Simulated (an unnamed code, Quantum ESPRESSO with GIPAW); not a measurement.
# Langevin susceptibility of the valence shells of rhombohedral KY₃F₁₀ and the uniform NMR shielding in a sphere

## Problem

A magnetic field induces currents in the closed shells of an insulator, and their average magnetisation shifts the field at every nucleus by the same amount. A calculation of absolute NMR shieldings in a periodic crystal needs this uniform part as a separate term, because it depends on the shape of the sample.

Consider KY₃F₁₀ in a rhombohedral structure, space group R3m. This is a computed cell from the Materials Project, not the familiar cubic phase, and nothing here shows that such a crystal has been made. Treat it as an assembly of K⁺, Y³⁺ and F⁻ ions, keep only the outer s and p shell of each, and take a spherical sample.

| quantity | symbol | value | unit | origin |
| --- | --- | --- | --- | --- |
| volume per formula unit | $v$ | 231.1 | Å³ | from the cell |

Constants: $m_0$ = 9.1094×10⁻³¹ kg; $N_A$ = 6.0221×10²³ 1/mol; $e$ = 1.6022×10⁻¹⁹ C; $a_B$ = 0.52918 Å.

1. Find the screening constants of the three shells from Slater's rules.
2. Find the molar diamagnetic susceptibility, and the ion that contributes most to it.
3. Find the uniform part of the shielding.
4. Judge the susceptibility against a linear-response calculation. Which input limits its accuracy?

## Solution

### From Larmor rotation to a mean square radius

In a field $B$ along $z$, the electron cloud of a spherical ion rotates at the Larmor frequency $eB/2m_0$. Each electron thereby acquires the moment

$$-\frac{e^2}{4m_0}\langle x^2+y^2\rangle B=-\frac{e^2}{6m_0}\langle r^2\rangle B ,$$

where the second form uses spherical symmetry and $r$ is measured from the ion's own nucleus. Summed over one mole, in cgs volume units, this is Langevin's formula:

$$\chi_M=-N_A\frac{\mu_0}{4\pi}\frac{e^2}{6m_0}\sum\langle r^2\rangle .$$

A Slater orbital has the radial form $r^{n^*-1}\exp[-(Z-S)r/(n^*a_B)]$, which gives

$$\langle r^2\rangle=\frac{n^{*2}(n^*+\tfrac12)(n^*+1)}{(Z-S)^2}\,a_B^2 .$$

### Screening in the three shells

For an s or p electron, Slater's rules count 0.35 for each other electron of its group, 0.85 for each electron in the shell below and 1.00 for each deeper one:

- F⁻: $S=7\times0.35+2\times0.85=4.150$
- K⁺: $S=7\times0.35+8\times0.85+2\times1.00=11.25$
- Y³⁺: $S=7\times0.35+18\times0.85+10\times1.00=27.75$

Shells of the ions that the datasets treat as valence (bare cations drop out); Slater's rules: 0.35 for each other electron of the group (0.30 in 1s); for s and p, 0.85 for the shell below and 1.00 for deeper ones; for d and f, 1.00 for all groups before; n* = 1, 2, 3, 3.7, 4.0, 4.2 (formal charges and Slater's rules, model):

| ion | per formula unit | group | electrons | Z | screening S | n* |
| --- | --- | --- | --- | --- | --- | --- |
| Y³⁺ | 3 | 4s4p | 8 | 39 | 27.75 | 3.700 |
| K⁺ | 1 | 3s3p | 8 | 19 | 11.25 | 3 |
| F⁻ | 10 | 2s2p | 8 | 9 | 4.150 | 2 |

### The molar susceptibility

The constants are collected in one prefactor, with $\mu_0/4\pi=10^{-7}$ in SI units:

$$c=N_A\frac{\mu_0}{4\pi}\frac{e^2a_B^2}{6m_0}
=\frac{6.0221\times10^{23}\times10^{-7}\times(1.6022\times10^{-19})^2\times(0.52918\times10^{-10})^2}{6\times9.1094\times10^{-31}}\ \mathrm{m^3/mol}.$$

With $1\ \mathrm{m^3}=10^6\ \mathrm{cm^3}$, this is $c=0.7920\times10^{-6}\ \mathrm{cm^3/mol}$. The units are right because $(\mu_0/4\pi)e^2/m_0$ is a length, and $a_B^2$ turns it into a volume.

The sums $u=\sum\langle r^2\rangle/a_B^2$ per formula unit are

$$u_{\mathrm Y}=\frac{3\times8\times3.700^2\times4.200\times4.700}{11.25^2}=51.25,$$

$$u_{\mathrm K}=\frac{8\times3^2\times3.5\times4}{7.750^2}=16.78,$$

$$u_{\mathrm F}=\frac{10\times8\times2^2\times2.5\times3}{4.850^2}=102.0 .$$

Fluoride supplies about three fifths of the total, mainly because there are ten such ions. The susceptibility is

$$\chi_M=-0.7920\times10^{-6}\times(51.25+16.78+102.0)=-135\times10^{-6}\ \mathrm{cm^3/mol}.$$

### The uniform field in a sphere

Dividing by the molar volume, with $1\ \text{Å}^3=10^{-24}\ \mathrm{cm^3}$, gives the dimensionless volume susceptibility:

$$\chi_V=\frac{\chi_M}{N_A v}=\frac{-135\times10^{-6}}{6.0221\times10^{23}\times231.1\times10^{-24}}=-0.970\times10^{-6}.$$

In a uniformly magnetised sphere the average induced field is $(8\pi/3)\chi_V B$ in cgs units. A shielding is counted positive when it opposes the applied field, so

$$\sigma_{\mathrm{bulk}}=-\frac{8\pi}{3}\chi_V=-\frac{8\pi}{3}\times(-0.970\times10^{-6})=8.13\times10^{-6}=8.13\ \mathrm{ppm}.$$

This term is common to the K, Y and F nuclei and leaves shielding differences within the crystal unchanged. The part of the induced field that varies within the cell must be added site by site.

### Comparison with linear response

| quantity | this estimate | held against | unit | estimate less reference |
| --- | --- | --- | --- | --- |
| molar susceptibility per formula unit | −135 | −108 (a) | 10⁻⁶ cm³/mol | −27.0 (−25 %) |
| molar susceptibility per formula unit | −135 | −107 (b) | 10⁻⁶ cm³/mol | −28.0 (−26 %) |

(a) Full calculation: Quantum ESPRESSO with GIPAW, PBEsol, k mesh 3×3×3, GIPAW linear response, valence electrons of the datasets, scalar-relativistic, structure relaxed in this work, starting from a cell that the Materials Project relaxed by DFT, first of the program's two expressions.

(b) Full calculation: Quantum ESPRESSO with GIPAW, PBEsol, k mesh 3×3×3, GIPAW linear response, valence electrons of the datasets, scalar-relativistic, structure relaxed in this work, starting from a cell that the Materials Project relaxed by DFT, second expression; the spread shows the neglect of augmentation terms.

The reference is a density-functional calculation with the PBEsol functional, not a measurement. Only the atomic positions were relaxed for it; the lattice was kept as the Materials Project gives it, so both sides refer to the same volume. The two reference values of the susceptibility differ far less from each other than from the estimate, which is too diamagnetic by about a quarter of the reference. At the same volume, the reference susceptibility would lower the uniform shielding by a fifth, a little under 2 ppm.

The sign points to the missing Van Vleck term. In a crystal the surroundings of an ion are not spherical, and the field mixes excited states into the ground state. This adds a positive susceptibility, which grows as the excitation energies fall. The empty 4d states of yttrium lie low enough to make it sizeable, so this cause is well argued, though not shown.

Compression of the fluoride ion by the crystal is a weaker explanation. Slater's rules already make F⁻ more compact than a self-consistent free ion, because their orbital has too short a tail. Part of the difference may instead belong to the reference: PBEsol usually makes the gap of a fluoride too small, which exaggerates the Van Vleck term.

Both sides of the comparison omit the inner cores. By the same Slater rules these would add roughly a tenth to the diamagnetism, mostly from the 3d shell of yttrium, and they belong in any comparison with a measured susceptibility. The spherical-ion model also gives a single number for all field directions. This costs little here: in the full calculation the responses along and across the trigonal axis differ by only a few per cent.

### The limiting input: the effective charge of fluoride

The least certain input with a large effect is $Z-S$ for F⁻. Its contribution varies as $(Z-S)^{-2}$, and an error of a tenth is realistic for a diffuse anion. An effective charge lower by a tenth raises the fluoride term by nearly a quarter, and both $|\chi_M|$ and $\sigma_{\mathrm{bulk}}$ by roughly 14%. The volume leaves the estimated $\chi_M$ untouched but enters the shielding as $1/v$, so an error of a few per cent in the cell changes $\sigma_{\mathrm{bulk}}$ by the same few per cent. With the atoms at their starting positions, PBEsol finds this lattice under tension, which favours a smaller cell and hence a larger $\sigma_{\mathrm{bulk}}$. The lattice itself was not relaxed, so the size of that change remains open.

For the cell as given, the estimate therefore serves to fix the sign of the uniform shielding and its size to within a few ppm. A better orbital for fluoride would not by itself cure the excess diamagnetism, since a longer tail increases it; the Van Vleck term has to be included as well.

Measured cost of this study's runs, whether or not they are used above (PBEsol, KY3F10, 14 atoms, k-mesh 3×3×3), on shared hosts:

| program | run | cutoff | hardware | runs | wall time |
| --- | --- | --- | --- | --- | --- |
| unnamed code | SCF and fields at the nuclei | 420 eV | 4 threads of Arm Neoverse V2 | 2 | 2.8 to 3.2 s each |
| unnamed code | relaxation of atoms | 420 eV | 4 threads of Arm Neoverse V2 | 1 | 9.7 s |

Each time is that of one step. Some steps read the files of earlier runs, which need not all be listed here.

[This study's Quantum ESPRESSO runs used a patched development version (8.0dev).]
